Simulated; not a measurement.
## Which settings matter for the resistivity of NbB2 (P6/mmm)

One setting at a time: how far do λ and ρ(300 K) of NbB2 (P6/mmm) move? The first relaxation steps of the session are not shown, so no cell shown is the starting entry, unless a step says so.

Main program and level: unnamed code; DFT PBEsol, scalar-relativistic, plane waves, PAW.

The experiments to compare with:

“Evidence of unconventional superconductivity in the Ni-doped NbB2 system” (2018, arxiv:1810.09976) reports for NbB2, by specific heat, Debye fit (arc-melted stoichiometric polycrystal): Sommerfeld coefficient γ (normal-state electronic specific heat coefficient) 2.217 mJ/(mol K²).

### 1. The cell after earlier relaxation steps

It takes space group P6/mmm (No. 191, hexagonal). Conventional cell: a = 3.094 Å, b = 3.094 Å, c = 3.293 Å, α = 90.00°, β = 90.00°, γ = 120.00°. Nb has 12 B at 2.43 Å nearest. Nearest to B lie 3 B at 1.79 Å and 6 Nb at 2.43 Å. Farther neighbours are not listed.

### 2. Relaxing tightly for phonons

Residual forces and stress shift phonon frequencies, so the cell is relaxed again, with tight thresholds and the mesh and smearing of this input. Earlier relaxation steps are not shown.

File input.yaml:

```yaml
crystal:
  lattice:
    - [3.093926626, 0.0, 0.0]
    - [-1.546963313, 2.6794190555, 0.0]
    - [0.0, 0.0, 3.2926070874]
  atoms:
    - { symbol: Nb, position: [0.0, 0.0, 0.0] }
    - { symbol: B, position: [0.3333333333, 0.6666666667, 0.5] }
    - { symbol: B, position: [0.6666666667, 0.3333333333, 0.5] }
kpoints:
  mp_grid: { grid: [12, 12, 8] }
hamiltonian:
  xc: pbesol
scf:
  occupations: { method: methfessel_paxton, width: 0.2 }
output:
  forces: true
  stress: true
  eigenvalues: true
relax:
  adjacent_minimum: "off"
  f_tol: 0.001
  max_steps: 60
  cell: { stress_tol: 0.01 }
```

Started as:

```
dft run input.yaml --threads 8 --pin off --max-ram 16384MiB --backend cpu --events-out ev --progress --plain --runs-dir out
```

Numbers of over 12 decimals in the logs are rounded to 6 here.

Log:

```text
[the first part of the log is left out]
  E_paw        = -3168.494155  (= ΣΔE_a)
  E_vpaw       = -113.787247  (= ΣTr[D̂ρ^β])
  E_aug_tail   = 0.000004  (compensation charges beyond the density's cutoff)
  E_ewald      = -1558.965083
  E_core_change = 0.218131  (= ΣΔE_core)
  E_smearing   = -0.000716  (= −TS)
  E_closure    = 0.000000  (closes the sum)
  Σ components = -4803.155917   (vs F -4803.155917, Δ=0.00e0)
--- Forces (eV/Å), atoms counted from 1 ---
  atom   1  Nb    -0.00000000    -0.00000000     0.00000000
  atom   2  B     -0.00000000     0.00000000     0.00000000
  atom   3  B     -0.00000000    -0.00000000     0.00000000
  max |Σ_I F_I| component: 9.25e-17 eV/Å
--- Stress (GPa, compression-positive) ---
        0.006465       0.000000       0.000000
       -0.000000       0.006465       0.000000
        0.000000       0.000000       0.008368
  P = ⅓ Tr σ = 0.0071 GPa (0.071 kbar)
--- Band table (eV; the first three rows and the last of 95) ---
  k-point 0: bands = ["-36.9785", "-13.2022", "-12.7453", "-12.7453", "4.3057", "14.2584", "14.2584", "14.2861", "15.5258", "19.9185", "19.9185", "21.8588", "21.8588", "22.9304"]
  k-point 1: bands = ["-36.9748", "-13.2614", "-12.7407", "-12.7407", "4.5625", "13.4211", "14.4366", "14.4366", "16.2782", "19.0598", "19.0598", "21.3092", "21.3092", "22.9932"]
  k-point 2: bands = ["-36.9659", "-13.4012", "-12.7293", "-12.7293", "5.2617", "12.0194", "14.9648", "14.9648", "17.4874", "17.8783", "17.8783", "20.0170", "20.0170", "22.9477"]
  k-point 94: bands = ["-36.8495", "-13.3826", "-13.2313", "-13.2313", "8.4247", "8.4247", "12.4620", "14.2886", "14.2886", "20.9260", "23.3725", "23.3725", "23.8007", "23.8007"]
--- Relaxed structure (3 steps of the walk, 3 accepted, 1 SCFs on fresh bases) ---
  F+E_penalty+E_count = -4803.15591733 eV   max|allowed force component| = 4.441e-16 eV/Å   (the final SCF, on the basis selected at the relaxed cell)
  cell:  # Å, volume = 27.2908 Å³
    - [3.092408, 0.0, 0.0]
    - [-1.546204, 2.678104, 0.0]
    - [0.0, 0.0, 3.295278]
  atoms:
    - { symbol: Nb, position: [0, 0, 0.0] }
    - { symbol: B, position: [0.333333, 0.666667, 0.5] }
    - { symbol: B, position: [0.666667, 0.333333, 0.5] }
```

Run time: 1.9 s. Hardware: 8 threads of Arm Neoverse V1, shared host; peak memory 0.35 GiB; 10 s of CPU time.

Little changed from the start: no atom moved by 0.005 Å and no cell edge by 0.1 %.

This step gave:

```yaml
pressure: 0.007100 GPa
volume_per_atom: 9.097 Å³
metallic_on_mesh: yes
gap_on_the_k_mesh: 0 eV
```

The largest force is now zero by symmetry and the largest stress component 0.0084 GPa, small enough for phonons.

### 3. Coupling and resistivity: k mesh 12×12×10

The k mesh carries the ground state and the response; it alone departs from the middle rung (q 3×3×2, k 9×9×6, scattering 12×12×12, Methfessel–Paxton 0.2 eV or Gaussian 0.15 eV for a magnet, default cutoff).

File input.yaml:

```yaml
crystal:
  lattice:
    - [3.0924083099, 0.0, 0.0]
    - [-1.546204155, 2.6781041553, 0.0]
    - [0.0, 0.0, 3.2952782237]
  atoms:
    - { symbol: Nb, position: [0.0, 0.0, 0.0] }
    - { symbol: B, position: [0.3333333333, 0.6666666667, 0.5] }
    - { symbol: B, position: [0.6666666667, 0.3333333333, 0.5] }
kpoints:
  mp_grid: { grid: [12, 12, 10] }
hamiltonian:
  xc: pbesol
scf:
  occupations: { method: methfessel_paxton, width: 0.2 }
output:
  eigenvalues: true
phonons:
  method: dfpt
  qmesh: [3, 3, 2]
  temperatures: { t_max: 1000, t_step: 50 }
  qpath:
    path:
      - [[0.0, 0.0, 0.0], [0.5, 0.0, 0.0], [0.33333333, 0.33333333, 0.0], [0.0, 0.0, 0.0], [0.0, 0.0, 0.5], [0.5, 0.0, 0.5], [0.33333333, 0.33333333, 0.5], [0.0, 0.0, 0.5]]
      - [[0.5, 0.0, 0.5], [0.5, 0.0, 0.0]]
      - [[0.33333333, 0.33333333, 0.5], [0.33333333, 0.33333333, 0.0]]
    npoints: 10
  electrical_resistivity:
    mesh: [12, 12, 12]
    temperatures: [20.0, 50.0, 80.0, 100.0, 150.0, 200.0, 273.0, 300.0, 400.0, 500.0, 600.0, 800.0]
  superconductivity: { mesh: [12, 12, 12], eliashberg_equations: false }
```

Log:

```text
[...]
Crystal: 3 atoms, lattice volume = 27.291 Å³
Basis set: ecut = 420 eV, 551 PW (Γ), exchange–correlation on 48×48×48 points (8 copies of the dense FFT grid, shifted against one another)
Bands: 14, of which v1, the nominal top of the filled ones, is band 10 counted from 1 (9 counted from 0)
Symmetry: 24 space group operations
k-points: 114 of 1440
[...]
SCF iter   1: F=—  HF=-4803.159131 eV  |F-HF|=—  |Δ(HF+E_count)|=         —  Δρ=4.48e-3  dr2=7.15e-3  ethr=1.77e-3  ⟨swp⟩=5.2  Hψ=8093  notcnv=0
[...]
SCF iter   8: F=-4803.157020 eV  HF=-4803.157020 eV  |F-HF|=9.09e-13  |Δ(HF+E_count)|=  4.37e-11  S|Δr|=    0.00e0  Δρ=5.78e-8  dr2=2.58e-13  ethr=1.00e-12  ⟨swp⟩=6.1  Hψ=6579  notcnv=0
SCF 1 converged in 8 iterations: F = -4803.157020 eV  dr2 = 2.58e-13
[...]
phonons: the bands overlap, so this run is a metal and interpolates without the dipole-dipole term. If the crystal is really an insulator or semiconductor, its LO-TO splitting is missing
NSCF: frozen V_eff on 114 k-points
[...]
DFPT response loops at q = (0, 0, 0) (fractional): preconditioner auto → Kerker (q_TF=auto, 2.569 Å⁻¹) (partly filled bands, converged f_vac=0.000); β = 1.00, the filter's whole step (`scf.mixing.beta` (0.50) is not read by the response loops under this deck's `scf.mixing.preconditioner`; to damp them name `kerker` or `kerker_dos`, under which they read `scf.mixing.beta`, and type it under 1.00, their step now; both keys bind the ground state too); Broyden in place of MSR1
[...]
SCF iter   1: F=—  HF=-4803.159131 eV  |F-HF|=—  |Δ(HF+E_count)|=         —  Δρ=4.48e-3  dr2=7.15e-3  ethr=1.77e-3  ⟨swp⟩=5.2  Hψ=8093  notcnv=0
[...]
SCF iter   8: F=-4803.157020 eV  HF=-4803.157020 eV  |F-HF|=1.82e-12  |Δ(HF+E_count)|=  4.55e-11  S|Δr|=    0.00e0  Δρ=5.73e-8  dr2=2.55e-13  ethr=1.00e-12  ⟨swp⟩=3.0  Hψ=4170  notcnv=0
SCF 2 converged in 8 iterations: F = -4803.157020 eV  dr2 = 2.55e-13
[...]
SCF converged after 8 iterations
Stability not checked: this state was not tested for a lower state beside it, because cold or Methfessel-Paxton smearing, or corrected tetrahedra, fill the levels in a way that the test cannot read (fill_not_monotonic; see scf.lower_state_search)
Free energy (F): -4803.157020 eV
[...]
Internal energy: -4803.155458 eV  (E = F + TS)
E sigma→0 (E₀):  -4803.156629 eV
Entropy (-TS):   -0.001562 eV (-0.521 meV/atom)
Fermi energy:    18.660961 eV
[...]
--- Band table (eV; the first three rows and the last of 114) ---
  k-point 0: bands = [... 6 lower, 14.2575, 14.2890, 15.5242, 19.9243, 19.9243, 21.8588, 21.8588, 22.9294]
  k-point 1: bands = [... 6 lower, 14.3716, 14.3716, 16.0651, 19.3125, 19.3125, 21.4980, 21.4980, 22.9971]
  k-point 2: bands = [... 6 lower, 14.7114, 14.7114, 16.9840, 18.3225, 18.3225, 20.5839, 20.5839, 22.9650]
  k-point 113: bands = [... 6 lower, 12.4608, 14.2882, 14.2882, 20.9326, 23.3765, 23.3765, 23.8028, 23.8028]
--- Phonons (Γ-DFPT): 4 representative perturbations + reference (Σ response iterations 14) ---
  ASR residual: 2.756e-5 → 0.000e0 eV/Å²; symmetrization residual: 7.617e-8 eV/Å²
  ASR residual per site (eV/Å²): 2.76e-5 7.57e-6 7.57e-6
  Γ frequencies (cm⁻¹): 0.00 0.00 0.00 426.76 426.76 490.44 539.43 810.22 810.22
--- Phonons (arbitrary-q DFPT): 6 irreducible q on the 3×3×2 mesh ---
  q = [0.0000, 0.0000, 0.0000] (star 1, of the zone-centre solve; hermiticity 9.53e-9, symmetrization 2.75e-11): -0.00 -0.00 0.00 426.76 426.76 490.44 539.43 810.22 810.22
  q = [0.0000, 0.0000, -0.5000] (star 1, 4 solved perturbations in 744 linear systems a pass and spin channel, the states on 258 of 1440 k-point pairs; hermiticity 1.70e-9, symmetrization 8.51e-10): 176.97 176.97 208.94 429.37 429.37 553.60 565.11 791.49 791.49
  q = [0.0000, 0.3333, 0.0000] (star 6, 6 solved perturbations on 468 of 1440 k-point pairs; hermiticity 3.30e-9, symmetrization 2.33e-10): 183.24 186.97 236.65 492.36 504.15 530.95 618.59 774.26 793.57
[...]
sum rule: each row above includes the acoustic sum rule's correction from the zone centre's row sums; it moved no ω² by more than (0.44 cm⁻¹)²
  mesh force constants: q→R imaginary residual 0.00e0; ASR residual 2.756e-5 → 0.000e0 eV/Å²; symmetrization residual 1.776e-14 eV/Å²
  interpolated dispersion: 93 rows × 9 modes
  density of states and harmonic sums: on the 24×24×20 q-mesh, interpolated from the force constants of a 3×3×2 supercell (no non-analytic term)
  largest difference from the sums on the solved wave vectors: F 2.79e-2 eV, S 4.23e-5 and C_V 1.43e-5 eV/K
  zero-point energy: 0.266928 eV/cell   skipped modes (ω ≤ 0): 3   left out of the sums: 2.89e-5 of the cell's modes: C_V's classical limit lies that fraction below 3 k_B per atom; for a crystal, a wire or a layer, F and S can be off by more, and a phonons.interpolated_qmesh denser along its periods is the remedy for the sampling
--- Electrical resistivity: potentials and phonons of a 3×3×2 supercell ---
  scattering by harmonic phonons alone, with no dipole-dipole term; scattering by other electrons, impurities, surfaces and spin disorder is left out, and so is spin–orbit coupling
  the resistivity is that of a variational response, whose dependence on the energy is improved iteratively
  at the Fermi level of each mesh (of a tensor a third of its trace):
           mesh   spin    states/(eV spin)  plasma energy (eV)         λ      λ_tr    ħω_log (meV)
       12×12×12                     0.5138              7.7942    0.7281    0.7019          30.919
          6×6×6                     0.5576              7.0047    0.8215    0.7940          29.869
          3×3×3                     0.7141              6.5678    0.9610    1.0091          27.586
  resistivity on the deck's mesh, µΩ·cm:
     T (K)       trace/3  mesh converged            xx            yy            zz    lowest order   relaxation time
     20.00     4.6162e-4              no     5.1111e-4     5.1111e-4     3.6263e-4       1.2666e-3         6.0795e-4
     50.00     1.4378e-1              no     1.5460e-1     1.5460e-1     1.2212e-1       2.6179e-1         1.5352e-1
     80.00     8.3470e-1              no     8.8398e-1     8.8398e-1     7.3612e-1        1.1282e0         8.6973e-1
    100.00      1.5231e0              no      1.6117e0      1.6117e0      1.3459e0        1.8761e0          1.5763e0
    150.00      3.5508e0              no      3.7674e0      3.7674e0      3.1174e0        3.9887e0          3.6417e0
    200.00      5.8037e0              no      6.1714e0      6.1714e0      5.0681e0        6.3066e0          5.9247e0
    273.00      9.2949e0              no      9.9058e0      9.9058e0      8.0731e0        9.8624e0          9.4571e0
    300.00      1.0608e1              no      1.1313e1      1.1313e1      9.1996e0        1.1194e1          1.0786e1
    400.00      1.5445e1              no      1.6499e1      1.6499e1      1.3337e1        1.6104e1          1.5684e1
    500.00      2.0164e1              no      2.1562e1      2.1562e1      1.7367e1        2.0927e1          2.0468e1
    600.00      2.4754e1              no      2.6488e1      2.6488e1      2.1288e1        2.5661e1          2.5124e1
    800.00      3.3615e1              no      3.5989e1      3.5989e1      2.8869e1        3.4944e1          3.4119e1
  mean free path at 20 K (of a tensor a third of its trace): 200443 nm by what each carries, 153060 by the Fermi surface alone
  Hall coefficient in a weak field at 20 K (a third of the trace): -1.115e-10 m³/C (how far it moves between the two finest meshes is not known); by each state's relaxation time: -1.318e-10 m³/C; by a constant relaxation time: -1.039e-10 m³/C
[...]
the resistivity times a path that all electrons share, by the Fermi surface of the deck's mesh alone (a third of the trace): 7.060e-16 Ω·m²
  not converged in the mesh (λ; λ_tr; the resistivity at 20 K by 10.17 %; the resistivity at 50 K by 64.03 %; the resistivity at 80 K by 68.90 %; the resistivity at 100 K by 69.99 %; the resistivity at 150 K by 70.46 %; the resistivity at 200 K by 70.12 %; the resistivity at 273 K by 69.68 %; the resistivity at 300 K by 69.57 %; the resistivity at 400 K by 69.37 %; the resistivity at 500 K by 69.33 %; the resistivity [...]
  vibrations of 18 cells: unjudged by the run; compare a larger repeat
  the changes of the potential over all sites missed a rigid shift's by 0.00 % (the site terms' by 0.06 %)
  between the force constants' wavevectors the phonons are obtained by Fourier interpolation alone: along a vector of fewer than three repeats the shortest translation of the supercell is 6.591 Å, and under 7.500 Å the phonon self-energy is left out by default: enlarge phonons.supercell (under dfpt, phonons.qmesh)
--- Superconductivity: potentials and phonons of a 3×3×2 supercell ---
  pairing by harmonic phonons, in the closed forms alone; spin fluctuations are left out, and so is spin–orbit coupling
           mesh         λ    ħω_log (meV)  μ* declared at (meV)
       12×12×12    0.7281          30.919               44.706
          6×6×6    0.8215          29.869               43.215
          3×3×3    0.9610          27.586               37.885
  λ by the species' shares of the modes' patterns: Nb 0.5143, B 0.2138
  transition temperature on the deck's mesh (K), isotropic and anisotropic, restricted to the Fermi surface (FSR) and over the full bandwidth (FBW), and the last with the density of states resolved in a narrower window:
        μ*   McMillan   Allen–Dynes      iso. FSR      iso. FBW    aniso. FSR    aniso. FBW  narrow window
      0.08     15.861        16.653             -             -             -             -              -
      0.10     13.703        14.319             -             -             -             -              -
      0.12     11.659        12.134             -             -             -             -              -
      0.13     10.684        11.100             -             -             -             -              -
      0.14      9.744        10.107             -             -             -             -              -
      0.16      7.974         8.247             -             -             -             -              -
      0.20      4.932         5.076             -             -             -             -              -
  not judged without the Eliashberg equations: between neighbouring meshes, the two finest first, λ moves by 12.82 % and 16.99 %
  vibrations of 18 cells: unjudged by the run; compare a larger repeat
[...]
```

Elapsed: 82 s, on 8 threads; peak memory 0.81 GiB.

This step gave:

```
zero point energy                                                              : 0.2669 eV/cell
share of imaginary modes in the plain interpolation between solved wavevectors : 0
highest frequency, solved or plainly interpolated                              : 828.3 cm⁻¹
Debye temperature (second moment)                                              : 984 K
resistivity at 300 K                                                           : 10.61 μΩ cm, mean of the axes
coupling constant λ                                                            : 0.7281
density of states at the Fermi level                                           : 0.5138 states/eV a spin and cell
log mean phonon energy ħω_log                                                  : 30.92 meV
transport coupling constant λ_tr                                               : 0.681, 0.681, 0.7438 (xx, yy, zz)
Drude plasma energy                                                            : 7.385, 7.385, 8.555 eV (xx, yy, zz)
resistivity times mean free path                                               : 7.793, 7.793, 5.594 × 10⁻¹⁶ Ω m² (xx, yy, zz)
second-moment phonon energy ħω₂                                                : 44.71 meV
```

Solved on the 3×3×2 mesh alone; all other wavevectors are interpolated. Phonon branches along the path, in cm⁻¹:

| point | branch 1 | branch 2 | branch 3 | branch 4 | branch 5 | branch 6 | branch 7 | branch 8 | branch 9 |
| --- | --- | --- | --- | --- | --- | --- | --- | --- | --- |
| Γ | 0 | 0 | 0 | 427 | 427 | 490 | 539 | 810 | 810 |
| halfway | 155 | 158 | 212 | 467 | 511 | 534 | 547 | 786 | 803 |
| M | 205 | 207 | 252 | 483 | 521 | 528 | 710 | 762 | 763 |
| halfway | 204 | 214 | 244 | 477 | 506 | 545 | 703 | 728 | 806 |
| K | 204 | 230 | 230 | 477 | 477 | 575 | 703 | 703 | 828 |
| halfway | 168 | 175 | 223 | 484 | 514 | 524 | 576 | 791 | 792 |
| Γ | 0 | 0 | 0 | 427 | 427 | 490 | 539 | 810 | 810 |
| halfway | 126 | 126 | 158 | 428 | 428 | 520 | 552 | 801 | 801 |
| A | 177 | 177 | 209 | 429 | 429 | 554 | 565 | 792 | 792 |
| halfway | 182 | 185 | 207 | 464 | 535 | 540 | 561 | 794 | 805 |
| L | 145 | 189 | 237 | 492 | 521 | 585 | 718 | 719 | 781 |
| halfway | 131 | 202 | 234 | 534 | 541 | 583 | 696 | 701 | 777 |
| H | 113 | 222 | 222 | 571 | 571 | 604 | 666 | 666 | 771 |
| halfway | 174 | 191 | 211 | 490 | 543 | 550 | 556 | 793 | 799 |
| A | 177 | 177 | 209 | 429 | 429 | 554 | 565 | 792 | 792 |
| jump to L | 145 | 189 | 237 | 492 | 521 | 585 | 718 | 719 | 781 |
| halfway | 179 | 199 | 245 | 506 | 524 | 536 | 715 | 740 | 771 |
| M | 205 | 207 | 252 | 483 | 521 | 528 | 710 | 762 | 763 |
| jump to H | 113 | 222 | 222 | 571 | 571 | 604 | 666 | 666 | 771 |
| halfway | 165 | 225 | 225 | 526 | 526 | 589 | 685 | 685 | 800 |
| K | 204 | 230 | 230 | 477 | 477 | 575 | 703 | 703 | 828 |

The phonon branches as a text plot (rows in cm⁻¹):

```
    811 |*****    ****** ********  ****          ***          ***
    777 |  *******     **        ***  ************ ***********
    742 |       **   **                 *              ***
    708 |      ******                    ***  *       ******  ***
    673 |     *      *                  *  ***              **
    638 |             *                *      *
    604 |    *         *                     ***            **
    569 |         ***   *      ************************     * ***
    535 |*********   ** ********** *********   *****  ****** *
    500 |*******  ** **********        ****     **    ******  **
    466 |  ***  ******    *        ****           **            *
    431 |**              ************              ***
    397 |
    362 |
    328 |
    293 |
    259 |     *****                                    *****
    224 |   **  *********         *  *************   **    ******
    190 |  * ************       ************   *************  ***
    155 |   *           **     **      ****    **     **     *
    121 | **             **   **           ****             *
     86 | *               *  *
     52 |*                 * *
     17 |                   *
         Γ      M   K       Γ     A      L   H      A|L   M|H   K
```

The Eliashberg function α²F has structure finer than the step of the table below, so its rows give means over 5 meV, whole bins alone (the curve runs from 0.401 to 102 meV). Peaks (meV: height): α²F 20.5: 0.549, 23.7: 0.565, 29.3: 0.596, 65.4: 0.663, 98.3: 0.688; α²F tr 20.5: 0.479, 23.7: 0.579, 29.3: 0.673, 65.4: 0.758, 98.3: 0.653.

The Eliashberg function α²F by phonon energy; means over each step:

| phonon energy (meV) | α²F | α²F tr |
| --- | --- | --- |
| 5 | 2.9e-4 | 8.9e-5 |
| 10 | 0.00366 | 0.00166 |
| 15 | 0.0992 | 0.0821 |
| 20 | 0.404 | 0.351 |
| 25 | 0.406 | 0.387 |
| 30 | 0.270 | 0.300 |
| 35 | 0 | 0 |
| 40 | 0 | 0 |
| 45 | 0 | 0 |
| 50 | 0 | 0 |
| 55 | 0.0722 | 0.0602 |
| 60 | 0.161 | 0.176 |
| 65 | 0.431 | 0.468 |
| 70 | 0.187 | 0.201 |
| 75 | 0.0364 | 0.0342 |
| 80 | 0.0467 | 0.0476 |
| 85 | 0.0532 | 0.0619 |
| 90 | 0.0495 | 0.0575 |
| 95 | 0.189 | 0.203 |

Resistivity, by row:

```csv
T (K),ρ_xx (μΩ cm),ρ_yy,ρ_zz,"ρ by Ziman's lowest order, mean","ρ by relaxation times, mean",within 2 % of the coarser mesh
20,5.11e-4,5.11e-4,3.63e-4,0.001267,6.08e-4,no
50,0.1546,0.1546,0.1221,0.2618,0.1535,no
80,0.884,0.884,0.7361,1.128,0.8697,no
100,1.612,1.612,1.346,1.876,1.576,no
150,3.767,3.767,3.117,3.989,3.642,no
200,6.171,6.171,5.068,6.307,5.925,no
273,9.906,9.906,8.073,9.862,9.457,no
300,11.31,11.31,9.2,11.19,10.79,no
400,16.5,16.5,13.34,16.1,15.68,no
500,21.56,21.56,17.37,20.93,20.47,no
600,26.49,26.49,21.29,25.66,25.12,no
800,35.99,35.99,28.87,34.94,34.12,no
```

(Part 1 of 7 ends here.)

[Logs are printed without paths, hosts, clocks, repeated set-up lines and the standing remarks that a program may print on its own settings, such as how far it seeks lower states.]

[Hosts, paths, dates, database ids (printed as entryN), source tags and the programs' standing remarks are cut or masked in the printed files.]
